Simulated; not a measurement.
# The substitutional impurity Ca_Sn in SnO2 (P4_2/mnm) at charge −1

How does the lattice of SnO2 (P4_2/mnm) respond to Ca_Sn at charge −1, and which states lie at the filling edge? The model is a cell of 72 host atoms with 1 Sn taken out and 1 Ca put in.

Calculated with an electronic-structure code; plane-wave PAW DFT, r2SCAN and PBEsol; relaxation and single points of a defect supercell at fixed charge in a uniform background.

**1. The structure**

The cell holds 72 atoms: 23 Sn, 48 O and 1 Ca. Its edges and angles: a = 9.516 Å, b = 9.516 Å, c = 9.602 Å, α = 90.0°, β = 90.0°, γ = 90.0°. It derives from SnO2 (space group P4_2/mnm). Nearest the centre at fractional (0.500, 0.500, 0.667): Ca68 at 0.00 Å, O71 at 2.06 Å, O18 at 2.06 Å, O28 at 2.07 Å, O45 at 2.07 Å, O34 at 2.07 Å, O51 at 2.07 Å, Sn62 at 3.20 Å. The cell carries charge −1.

Coordinates:

```xyz
72
Lattice="9.5155 0.0000 0.0000 0.0000 9.5155 0.0000 0.0000 0.0000 9.6020" Properties=species:S:1:pos:R:3 pbc="T T T"
Sn    2.3789    2.3789    1.6003
Sn    0.0000    0.0000    0.0000
O     0.9233    3.8345    1.6003
O     3.8345    0.9233    1.6003
O     1.4556    1.4556    0.0000
O     3.3022    3.3022    0.0000
Sn    2.3789    2.3789    4.8010
Sn    0.0000    0.0000    3.2007
O     0.9233    3.8345    4.8010
O     3.8345    0.9233    4.8010
O     1.4556    1.4556    3.2007
O     3.3022    3.3022    3.2007
Sn    2.3789    2.3789    8.0017
Sn    0.0000    0.0000    6.4014
O     0.9233    3.8345    8.0017
O     3.8345    0.9233    8.0017
O     1.4556    1.4556    6.4014
O     3.3022    3.3022    6.4014
Sn    2.3789    7.1366    1.6003
Sn    0.0000    4.7578    0.0000
O     0.9233    8.5922    1.6003
O     3.8345    5.6810    1.6003
O     1.4556    6.2134    0.0000
O     3.3022    8.0599    0.0000
Sn    2.3789    7.1366    4.8010
Sn    0.0000    4.7578    3.2007
O     0.9233    8.5922    4.8010
O     3.8345    5.6810    4.8010
O     1.4556    6.2134    3.2007
O     3.3022    8.0599    3.2007
Sn    2.3789    7.1366    8.0017
Sn    0.0000    4.7578    6.4014
O     0.9233    8.5922    8.0017
O     3.8345    5.6810    8.0017
O     1.4556    6.2134    6.4014
O     3.3022    8.0599    6.4014
Sn    7.1366    2.3789    1.6003
Sn    4.7578    0.0000    0.0000
O     5.6810    3.8345    1.6003
O     8.5922    0.9233    1.6003
O     6.2134    1.4556    0.0000
O     8.0599    3.3022    0.0000
Sn    7.1366    2.3789    4.8010
Sn    4.7578    0.0000    3.2007
O     5.6810    3.8345    4.8010
O     8.5922    0.9233    4.8010
O     6.2134    1.4556    3.2007
O     8.0599    3.3022    3.2007
Sn    7.1366    2.3789    8.0017
Sn    4.7578    0.0000    6.4014
O     5.6810    3.8345    8.0017
O     8.5922    0.9233    8.0017
O     6.2134    1.4556    6.4014
O     8.0599    3.3022    6.4014
Sn    7.1366    7.1366    1.6003
Sn    4.7578    4.7578    0.0000
O     5.6810    8.5922    1.6003
O     8.5922    5.6810    1.6003
O     6.2134    6.2134    0.0000
O     8.0599    8.0599    0.0000
Sn    7.1366    7.1366    4.8010
Sn    4.7578    4.7578    3.2007
O     5.6810    8.5922    4.8010
O     8.5922    5.6810    4.8010
O     6.2134    6.2134    3.2007
O     8.0599    8.0599    3.2007
Sn    7.1366    7.1366    8.0017
Ca    4.7578    4.7578    6.4014
O     5.6810    8.5922    8.0017
O     8.5922    5.6810    8.0017
O     6.2134    6.2134    6.4014
O     8.0599    8.0599    6.4014
```

The host's dielectric constants go in as inputs: (4.60, 4.60, 4.91) for the electrons alone, (13.48, 13.48, 10.42) with the ions, from a response run on this crystal (DFPT, PBEsol) at that run's own cell.

The cell's shortest repeat is 9.5 Å.

The total moment is held at 1 μB.

**2. Relaxation, r2SCAN**

Random displacements of about 0.05 Å break the site symmetry at the start, so that the relaxation can reach a distorted minimum if there is one. Forces are taken at one point at (¼, ¼, ¼). The cell holds 1 electron more than the neutral one, with a uniform background that keeps it neutral on the whole. The electron count is odd, so at least one spin is unpaired; this run locks the moment at 1 μB.

Input file qm1_M1.relax/input.yaml:

```yaml
crystal:
  lattice:
    - [4.75775154, 0.0, 0.0]
    - [0.0, 4.75775154, 0.0]
    - [0.0, 0.0, 3.20068146]
  atoms:
    - { symbol: Sn, position: [0.5, 0.5, 0.5] }
    - { symbol: Sn, position: [0.0, 0.0, 0.0] }
    - { symbol: O, position: [0.19405723, 0.80594277, 0.5] }
    - { symbol: O, position: [0.80594277, 0.19405723, 0.5] }
    - { symbol: O, position: [0.30594277, 0.30594277, 0.0] }
    - { symbol: O, position: [0.69405723, 0.69405723, 0.0] }
  supercell: [2, 2, 3]
  defects: [{ substitution: { at: 67, symbol: Ca } }]
total_charge: -1
basis:
  ecutwfc: 500
  xc_grid: 2
hamiltonian:
  xc: r2scan
  pseudopotentials: { kind: paw, paw: { folder: soft_1 } }
kpoints:
  mp_grid: { grid: [1, 1, 1], shift: [0.25, 0.25, 0.25] }
magnetization:
  spin_polarized: true
  initial_magnetization: 1
  spin_locking: { lock_magnetization: hard }
scf:
  occupations: { method: fixed }
  max_iter: 80
output:
  forces: true
  charged_corrections: { epsilon: [4.6, 4.6, 4.91], static_epsilon: [13.48, 13.48, 10.42] }
relax:
  f_tol: 0.02
  max_steps: 80
  random_displacement: { amplitude: 0.05, seed: 2110 }
checkpoint:
  write: "../qm1_M1.relax.run"
  compress: false
  write_wavefunctions: true
  write_every: 100000
```

On the command line:

```sh
$ dft run input.yaml --threads 8 --pin off --max-ram 15073MiB --backend cpu --events-out ev --progress --plain --runs-dir out
```

Numbers of over 12 decimals in the logs are rounded to 6 here.

The program printed:

```text
[... repeated set-up lines and file paths are left out, and long positions are rounded to six places ...]
Warning: This run holds its total moment fixed (magnetization.spin_locking.lock_magnetization: hard) and mixes its density by anderson or broyden (scf.mixing.algorithm, typed or taken by auto). [...]
Engine: dft, aarch64-unknown-linux-gnu
Pseudopotentials: kind: paw
Pseudopotential: Sn, paw, valence charge 14, recommended cutoff 500 eV (meta_gga), soft_1/Sn.paw
Pseudopotential: O, paw, valence charge 6, recommended cutoff 500 eV (meta_gga), soft_1/O.paw
Pseudopotential: Ca, paw, valence charge 10, recommended cutoff 500 eV (meta_gga), soft_1/Ca.paw
Functional definition: r2SCAN
  parameter k0 = 0.174
  parameter k1 = 0.065
  parameter a1 = 4.9479
  exchange = r2scan_x(k0 = k0, k1 = k1, a1 = a1)
  correlation = r2scan_c
Crystal: 72 atoms, lattice volume = 869.415 Å³
Basis set: ecut = 500 eV, 22119 PW (Γ), exchange–correlation on 144×144×144 points (8 copies of the dense FFT grid, shifted against one another)
Bands: 383, of which v1, the nominal top of the filled ones, is band 311 counted from 1 (310 counted from 0)
Symmetry: 1 space group operations
k-points: 1
Non-local potential: Sn, projectors of the file, l = 0: 2, l = 1: 2, l = 2: 2, l = 3: 1
Non-local potential: O, projectors of the file, l = 0: 2, l = 1: 2, l = 2: 1
Non-local potential: Ca, projectors of the file, l = 0: 3, l = 1: 2, l = 2: 2
PAW form: soft (Blöchl's): semilocal exchange-correlation on the pseudo side does not see the compensation charge
PAW frozen core: Sn, regenerated for the run's functional (the file was generated under x = pbe(κ = 0.804, μ = 0.219515), c = pbe(β = 0.066725))
PAW frozen core: O, regenerated for the run's functional (the file was generated under x = pbe(κ = 0.804, μ = 0.219515), c = pbe(β = 0.066725))
PAW frozen core: Ca, regenerated for the run's functional (the file was generated under x = pbe(κ = 0.804, μ = 0.219515), c = pbe(β = 0.066725))
PAW one-centre angular grid: Sn, 590 points (default); XC on 160 Gauss nodes
PAW one-centre angular grid: O, 302 points (default); XC on 160 Gauss nodes
PAW one-centre angular grid: Ca, 302 points (default); XC on 160 Gauss nodes
Initial density: superposition of atomic densities (chi_scale 0.1, normalization cell, long waves kept (reshape's long-wave potential 0.14 eV rms))
Starting moments: Σ|m| = 1 μB on 72 of 72 sites
Initial wavefunctions: pseudopotential atomic-orbital guess
Functional: x = r2scan, c = r2scan; τ floored in thin density (d = 2e-4 eV/Å³)
SCF iter   1: F=—  HF=-168008.042231 eV  |F-HF|=—  |Δ(HF+E_count)|=         —  Δρ=4.13e-2 (↑4.13e-2 ↓4.08e-2)  dr2=6.94e1  dr2_τ=1.56e0  dr2_m=4.91e-2  M=1.000 μB ∫|m|=1.057 μB  β_m=1.20  ethr=3.10e-3  ⟨swp⟩=6.0  Hψ=2464  notcnv=0  defer=134
preconditioner: auto → Resta (q_TF=auto, 2.579 Å⁻¹)  ε∞=3.2  [insulator: Δε(μ)=0.233 eV  Ē_g=20.901 eV  n_scr=250 (ndim 8)  ℏωp=31.3 eV  f_vac=0.000  ε∞_Penn≈3.2]
spin=Collinear: Resta preconditioning applied to the charge; magnetization (m = ρ↑ − ρ↓) channel mixes plain (no charge-response kernel on spin).
SCF iter   2: F=—  HF=-168000.479952 eV  |F-HF|=—  |Δ(HF+E_count)|=    7.56e0  Δρ=2.69e-2 (↑2.68e-2 ↓2.69e-2)  dr2=2.57e1  dr2_τ=1.34e-1  dr2_m=3.99e-2  M=1.000 μB ∫|m|=1.191 μB  β_m=1.20  ethr=3.10e-3  ⟨swp⟩=2.5  Hψ=1133  notcnv=0  defer=139  κ⁻¹=1.0e0(r=1)
SCF iter   3: F=—  HF=-167999.255625 eV  |F-HF|=—  |Δ(HF+E_count)|=    1.22e0  Δρ=1.67e-2 (↑1.41e-2 ↓1.67e-2)  dr2=4.78e0  dr2_τ=6.53e-2  dr2_m=1.16e-1  M=1.000 μB ∫|m|=1.277 μB  β_m=1.20  ethr=3.10e-3  ⟨swp⟩=3.0  Hψ=1264  notcnv=0  defer=140  κ⁻¹=8.4e-2(r=2)
SCF iter   4: F=—  HF=-167999.165805 eV  |F-HF|=—  |Δ(HF+E_count)|=   8.98e-2  Δρ=9.33e-3 (↑9.33e-3 ↓9.07e-3)  dr2=1.56e0  dr2_τ=3.13e-2  dr2_m=1.96e-2  M=1.000 μB ∫|m|=1.198 μB  β_m=1.20  ethr=7.70e-4  ⟨swp⟩=2.0  Hψ=1038  notcnv=0  defer=140  κ⁻¹=5.4e-2(r=3)
SCF iter   5: F=—  HF=-167999.366488 eV  |F-HF|=—  |Δ(HF+E_count)|=   2.01e-1  Δρ=5.51e-3 (↑4.16e-3 ↓5.51e-3)  dr2=4.92e-1  dr2_τ=1.00e-2  dr2_m=1.91e-2  M=1.000 μB ∫|m|=1.183 μB  β_m=1.20  ethr=2.52e-4  ⟨swp⟩=2.0  Hψ=1255  notcnv=0  defer=141  κ⁻¹=5.0e-3(r=4)
SCF iter   6: F=—  HF=-167999.395700 eV  |F-HF|=—  |Δ(HF+E_count)|=   2.92e-2  Δρ=3.69e-3 (↑2.35e-3 ↓3.69e-3)  dr2=1.58e-1  dr2_τ=6.02e-3  dr2_m=2.60e-2  M=1.000 μB ∫|m|=1.183 μB  β_m=1.20  ethr=7.92e-5  ⟨swp⟩=3.0  Hψ=974  notcnv=0  defer=141  κ⁻¹=4.5e-3(r=5)
SCF iter   7: F=—  HF=-167999.424271 eV  |F-HF|=—  |Δ(HF+E_count)|=   2.86e-2  Δρ=2.28e-3 (↑1.29e-3 ↓2.28e-3)  dr2=8.33e-2  dr2_τ=1.71e-3  dr2_m=6.58e-3  M=1.000 μB ∫|m|=1.180 μB  β_m=1.20  ethr=2.55e-5  ⟨swp⟩=2.0  Hψ=935  notcnv=0  defer=141  κ⁻¹=7.4e-4(r=6)
SCF iter   8: F=—  HF=-167999.430501 eV  |F-HF|=—  |Δ(HF+E_count)|=   6.23e-3  Δρ=8.20e-4 (↑6.16e-4 ↓8.20e-4)  dr2=1.22e-2  dr2_τ=3.15e-4  dr2_m=8.32e-4  M=1.000 μB ∫|m|=1.179 μB  β_m=1.20  ethr=1.34e-5  ⟨swp⟩=2.0  Hψ=968  notcnv=0  defer=141  κ⁻¹=3.2e-4(r=7)
SCF iter   9: F=—  HF=-167999.433434 eV  |F-HF|=—  |Δ(HF+E_count)|=   2.93e-3  Δρ=3.93e-4 (↑3.60e-4 ↓3.93e-4)  dr2=3.36e-3  dr2_τ=6.11e-5  dr2_m=7.00e-5  M=1.000 μB ∫|m|=1.180 μB  β_m=1.20  ethr=1.97e-6  ⟨swp⟩=2.0  Hψ=1030  notcnv=0  defer=141  κ⁻¹=4.8e-5(r=8)
SCF iter  10: F=—  HF=-167999.435361 eV  |F-HF|=—  |Δ(HF+E_count)|=   1.93e-3  Δρ=3.50e-4 (↑1.80e-4 ↓3.50e-4)  dr2=1.54e-3  dr2_τ=4.07e-5  dr2_m=2.03e-4  M=1.000 μB ∫|m|=1.180 μB  β_m=1.20  ethr=5.41e-7  ⟨swp⟩=2.0  Hψ=1352  notcnv=0  defer=138  κ⁻¹=6.6e-5(r=8)
SCF iter  11: F=—  HF=-167999.435515 eV  |F-HF|=—  |Δ(HF+E_count)|=   1.54e-4  Δρ=1.89e-4 (↑1.13e-4 ↓1.89e-4)  dr2=5.77e-4  dr2_τ=1.07e-5  dr2_m=4.02e-5  M=1.000 μB ∫|m|=1.180 μB  β_m=1.20  ethr=2.47e-7  ⟨swp⟩=2.0  Hψ=834  notcnv=0  defer=139  κ⁻¹=6.0e-5(r=8)
SCF iter  12: F=—  HF=-167999.435571 eV  |F-HF|=—  |Δ(HF+E_count)|=   5.61e-5  Δρ=1.68e-4 (↑6.55e-5 ↓1.68e-4)  dr2=3.82e-4  dr2_τ=8.34e-6  dr2_m=4.98e-5  M=1.000 μB ∫|m|=1.179 μB  β_m=1.20  ethr=9.29e-8  ⟨swp⟩=2.0  Hψ=960  notcnv=0  defer=138  κ⁻¹=6.8e-5(r=8)
SCF iter  13: F=—  HF=-167999.435574 eV  |F-HF|=—  |Δ(HF+E_count)|=   2.97e-6  Δρ=5.85e-5 (↑4.04e-5 ↓5.85e-5)  dr2=6.40e-5  dr2_τ=1.13e-6  dr2_m=3.85e-6  M=1.000 μB ∫|m|=1.179 μB  β_m=1.20  ethr=6.15e-8  ⟨swp⟩=2.0  Hψ=791  notcnv=0  defer=138  κ⁻¹=3.7e-5(r=8)
SCF iter  14: F=—  HF=-167999.435584 eV  |F-HF|=—  |Δ(HF+E_count)|=   1.00e-5  Δρ=4.04e-5 (↑1.92e-5 ↓4.04e-5)  dr2=2.68e-5  dr2_τ=4.51e-7  dr2_m=2.40e-6  M=1.000 μB ∫|m|=1.179 μB  β_m=1.20  ethr=1.03e-8  ⟨swp⟩=2.0  Hψ=1251  notcnv=0  defer=139  κ⁻¹=6.2e-5(r=8)
[...]
SCF iter   6: F=—  HF=-168002.703991 eV  |F-HF|=—  |Δ(HF+E_count)|=   2.55e-6  Δρ=1.42e-5 (↑9.53e-6 ↓1.42e-5)  dr2=3.78e-6  dr2_τ=6.89e-8  dr2_m=2.18e-7  M=1.000 μB ∫|m|=1.181 μB  β_m=1.20  ethr=6.98e-9  ⟨swp⟩=2.0  Hψ=985  notcnv=0  defer=136  κ⁻¹=2.4e-4(r=5)
SCF iter   7: F=—  HF=-168002.703991 eV  |F-HF|=—  |Δ(HF+E_count)|=   3.67e-7  Δρ=7.35e-6 (↑7.17e-6 ↓7.35e-6)  dr2=1.49e-6  dr2_τ=2.04e-8  dr2_m=1.69e-8  M=1.000 μB ∫|m|=1.181 μB  β_m=1.20  ethr=6.09e-10  ⟨swp⟩=2.0  Hψ=788  notcnv=0  defer=136  κ⁻¹=2.1e-4(r=6)
SCF iter   8: F=—  HF=-168002.703992 eV  |F-HF|=—  |Δ(HF+E_count)|=   4.36e-7  Δρ=5.38e-6 (↑4.10e-6 ↓5.38e-6)  dr2=6.95e-7  dr2_τ=7.36e-9  dr2_m=2.04e-8  M=1.000 μB ∫|m|=1.181 μB  β_m=1.20  ethr=2.41e-10  ⟨swp⟩=3.0  Hψ=1251  notcnv=0  defer=136  κ⁻¹=2.5e-5(r=7)
SCF iter   9: F=—  HF=-168002.703992 eV  |F-HF|=—  |Δ(HF+E_count)|=   4.84e-8  Δρ=3.75e-6 (↑1.43e-6 ↓3.75e-6)  dr2=1.83e-7  dr2_τ=4.51e-9  dr2_m=2.52e-8  M=1.000 μB ∫|m|=1.181 μB  β_m=1.20  ethr=1.12e-10  ⟨swp⟩=2.0  Hψ=1075  notcnv=0  defer=136  κ⁻¹=8.3e-6(r=8)
SCF iter  10: F=—  HF=-168002.703992 eV  |F-HF|=—  |Δ(HF+E_count)|=   1.19e-9  Δρ=1.19e-6 (↑8.65e-7 ↓1.19e-6)  dr2=2.72e-8  dr2_τ=4.99e-10  dr2_m=1.08e-9  M=1.000 μB ∫|m|=1.181 μB  β_m=1.20  ethr=1.61e-11  ⟨swp⟩=3.0  Hψ=2014  notcnv=0  κ⁻¹=4.2e-5(r=8)
SCF iter  11: F=-168002.703992 eV  HF=-168002.703992 eV  |F-HF|=8.41e-9  |Δ(HF+E_count)|=   8.41e-9  Δρ=6.23e-7 (↑5.63e-7 ↓6.23e-7)  dr2=5.81e-9  dr2_τ=1.61e-10  dr2_m=1.71e-10  M=1.000 μB ∫|m|=1.181 μB  ethr=4.38e-12  ⟨swp⟩=2.5  Hψ=1409  notcnv=0
SCF 5 converged in 11 iterations: F = -168002.703992 eV  dr2 = 5.81e-9
relax step   5: F+E_penalty+E_count = -168002.70399186 eV  Δ(F+E_penalty+E_count) = -1.900e-4 eV  max|allowed force component| = 4.583e-3 eV/Å  Δτ_max = 0.0024 Å  (11 SCF iters, accepted)
NSCF: frozen V_eff on 1 k-points
the band table was solved once a step of the walk had ended and its energy, with any forces and stress, was formed, with the checks that follow a solve (3358 applications of the Hamiltonian). They found nothing against the state; [...]
iter 1 solved again at ethr=1.00e-12 eV; its pass at ethr=3.10e-3 eV (dr2=5.92e-9 eV) is discarded
SCF iter   1: F=—  HF=-168002.703992 eV  |F-HF|=—  |Δ(HF+E_count)|=         —  Δρ=6.25e-7 (↑5.63e-7 ↓6.25e-7)  dr2=5.85e-9  dr2_τ=1.62e-10  dr2_m=1.70e-10  M=1.000 μB ∫|m|=1.181 μB  β_m=1.20  ethr=1.00e-12  ⟨swp⟩=2.0  Hψ=2736  notcnv=0
SCF iter   2: F=-168002.703992 eV  HF=-168002.703992 eV  |F-HF|=5.30e-9  |Δ(HF+E_count)|=   4.42e-9  Δρ=4.23e-7 (↑4.22e-7 ↓4.23e-7)  dr2=3.08e-9  dr2_τ=7.69e-11  dr2_m=1.36e-11  M=1.000 μB ∫|m|=1.181 μB  ethr=1.00e-12  ⟨swp⟩=2.0  Hψ=1393  notcnv=0
SCF 6 converged in 2 iterations: F = -168002.703992 eV  dr2 = 3.08e-9
NSCF: frozen V_eff on 1 k-points
the band table was solved once a step of the walk had ended and its energy, with any forces and stress, was formed, with the checks that follow a solve (2424 applications of the Hamiltonian). They found nothing against the state; [...]
SCF converged after 2 iterations
Stability not checked: this state was not tested for a lower state beside it, because the mixer in use, unlike msr1, does not test its closes by its own steps (another_mixer; see scf.mixing.algorithm and scf.lower_state_search)
Magnetization: 1.0000 μB (311.0000 up, 310.0000 down)
Absolute magnetization: 1.1813 μB (∫|ρ↑−ρ↓|, with the PAW one-centre terms)
Spin contamination: 0.0016 ħ² per cell (⟨S²⟩ above its minimum at these occupations)
Per-site moments (μB) at R_I (Å): [(-0.000497729, 0.845596), (-0.000241617, 0.846094), (0.010693, 0.848065), [... 69 left out ...]
Free energy (F): -168002.703992 eV
Harris-Foulkes:  -168002.703992 eV  (|F-HF|=5.30e-9)
Internal energy: -168002.703992 eV  (E = F + TS)
E sigma→0 (E₀):  -168002.703992 eV
Fermi energy:    8.628905 (↑ 8.617820, ↓ 8.628905) eV
--- Per-component energies (eV) ---
  E_band       = -2000.525339
  E_kinetic    = 12369.217116
  E_local      = -38371.039426  (includes V_loc(G=0)·N_el)
  E_nonlocal   = 5926.907648
  E_hartree    = 17371.551096
  E_xc         = -6180.933249
  E_vxc        = -7026.612795  (∫ρ·V_xc dr)
  E_paw        = -109997.366239  (= ΣΔE_a)
  E_vpaw       = -10082.648265  (= ΣTr[D̂ρ^β])
  E_aug_tail   = 0.014895  (compensation charges beyond the density's cutoff)
  E_vtau       = 440.533235  (kinetic-family band-sum trace: ∫τ·v_τ [+ j·A + Jᵃ·Aᵃ] dr)
  E_ewald      = -49136.214382
  E_core_change = 15.158548  (= ΣΔE_core)
  E_smearing   = -0.000000  (= −TS)
  E_closure    = -0.000000  (closes the sum)
  E_deformation_potential = -17.648683  (in the stress; not in F)
  Σ components = -168002.703992   (vs F -168002.703992, Δ=0.00e0)
--- Forces (eV/Å), atoms counted from 1 ---
  atom   1  Sn    -0.00126517    -0.00199407    -0.00132001
  atom   2  Sn     0.00107489     0.00153111     0.00138825
  [... 15 atoms left out ...]
  atom  18  O     -0.00074925     0.00005152     0.00040816
  [... 9 atoms left out ...]
  atom  28  O     -0.00139421     0.00051585    -0.00001770
  [... 5 atoms left out ...]
  atom  34  O     -0.00131859    -0.00021839    -0.00099017
  [... 10 atoms left out ...]
  atom  45  O     -0.00058836    -0.00029405    -0.00127883
  [... 5 atoms left out ...]
  atom  51  O     -0.00058145    -0.00063069    -0.00030612
  [... 1 atom left out ...]
  atom  53  O      0.00045720    -0.00075091     0.00016057
  [... 2 atoms left out ...]
  atom  56  Sn    -0.00103744     0.00195630     0.00150555
  [... 5 atoms left out ...]
  atom  62  Sn     0.00200402     0.00021449    -0.00069392
  [... 5 atoms left out ...]
  atom  68  Ca     0.00010007     0.00078017    -0.00135019
  [... 2 atoms left out ...]
  atom  71  O      0.00053680     0.00129548     0.00076093
  [... 1 atom left out ...]
  max |Σ_I F_I| component: 1.87e-3 eV/Å
--- Charged-cell corrections in eV (Makov–Payne, q = -1.000 e, ε = [13.480, 13.480, 10.420]) ---
  F (periodic)     = -168002.703992  (uncorrected; the corrections below are reported, never added to it)
  E_corr1          = +0.171879  (monopole, q²α_M/2ε̄L, of the cell on which ε is isotropic)
  F Makov-Payne    = -168002.532112  (F + E_corr1; no measured alignment; for a localised charge, not one spread in a band: unchecked)
  no potential alignment in this run, which stands beside a crystal: run the host's input off dft write-host-input, and read the two finished runs by dft place-levels (neither reads a slab, a wire or a sheet, whose cell leaves a vacuum)
--- Band table (eV) ---
  k-point 0 ↑: bands = ["-28.6761", "-12.9108", "-12.8978", "-12.8314", [... 375 left out ...] "20.7197", "20.7785", "20.8236", "20.8583"]
  k-point 0 ↓: bands = ["-28.6805", "-12.9069", "-12.8928", "-12.8261", [... 375 left out ...] "20.7265", "20.7873", "20.8332", "20.8691"]
--- Relaxed structure (5 steps of the walk, 5 accepted, 0 SCFs on fresh bases) ---
  F+E_penalty+E_count = -168002.70399186 eV   max|allowed force component| = 4.583e-3 eV/Å
  atoms:
    - { symbol: Sn, position: [0.250119, 0.251003, 0.166207] }
    - { symbol: Sn, position: [-0.000207, 0.000716, -0.000160] }
    [... 15 atoms left out ...]
    - { symbol: O, position: [0.337209, 0.338071, 0.666151] }
    [... 9 atoms left out ...]
    - { symbol: O, position: [0.396749, 0.603761, 0.482644] }
    [... 5 atoms left out ...]
    - { symbol: O, position: [0.396784, 0.603832, 0.849626] }
    [... 10 atoms left out ...]
    - { symbol: O, position: [0.602850, 0.397665, 0.482660] }
    [... 5 atoms left out ...]
    - { symbol: O, position: [0.602911, 0.397698, 0.849603] }
    [... 1 atom left out ...]
    - { symbol: O, position: [0.652785, 0.153860, 0.666091] }
    [... 2 atoms left out ...]
    - { symbol: Sn, position: [0.499909, 0.500798, 2.3638985334975714e-5] }
    [... 5 atoms left out ...]
    - { symbol: Sn, position: [0.499684, 0.500609, 0.332231] }
    [... 5 atoms left out ...]
    - { symbol: Ca, position: [0.499780, 0.500712, 0.666142] }
    [... 2 atoms left out ...]
    - { symbol: O, position: [0.662426, 0.663281, 0.666059] }
    [... 1 atom left out ...]
```

Wall time 4.7 min (8 threads of Arm Neoverse V1, shared host); peak memory 5 GiB.

The steps of the relaxation:

| step | energy less that of the first step (eV) | largest force component (eV/Å) |
| --- | --- | --- |
| 1 | 0.0000 | 3.4515 |
| 2 | -2.8008 | 1.0315 |
| 3 | -3.2471 | 0.1426 |
| 4 | -3.2682 | 0.0230 |
| 5 | -3.2684 | 0.0046 |

The atoms that moved most (Å, from the sites as typed, ahead of the random displacement, the mean shift of all atoms taken out):

| atom | dx | dy | dz | length |
| --- | --- | --- | --- | --- |
| O34 | -0.057 | 0.058 | 0.162 | 0.181 |
| O51 | 0.058 | -0.057 | 0.162 | 0.181 |
| O28 | -0.057 | 0.057 | -0.161 | 0.181 |
| O45 | 0.057 | -0.057 | -0.161 | 0.180 |
| O18 | -0.092 | -0.092 | 0.000 | 0.130 |
| O71 | 0.092 | 0.091 | -0.001 | 0.130 |
| O30 | -0.035 | 0.053 | -0.022 | 0.067 |
| O48 | 0.053 | -0.035 | -0.022 | 0.067 |

The largest force component ends at 0.0046 eV/Å, within the tolerance of 0.02 eV/Å. The energy fell by 3.27 eV, counted from the randomly displaced start.

Neighbours of Ca68 at the end:

| atom | distance (Å) |
| --- | --- |
| O18 | 2.188 |
| O71 | 2.188 |
| O51 | 2.242 |
| O28 | 2.242 |
| O45 | 2.242 |
| O34 | 2.242 |
| Sn56 | 3.206 |
| Sn62 | 3.206 |

[end of part 1 of 2]

[Logs are printed without paths, hosts, clocks, repeated set-up lines and the standing remarks that a program may print on its own settings, such as how far it seeks lower states.]

[Hosts, paths, dates, database ids (printed as entryN), source tags and the programs' standing remarks are cut or masked in the printed files.]

[A defect's name tells the site on which it was built; relaxed atoms can leave that site.]

[For some hosts the program warned that the k-mesh of the response run may be too coarse for force constants and the static dielectric constant; such warnings are not shown here.]
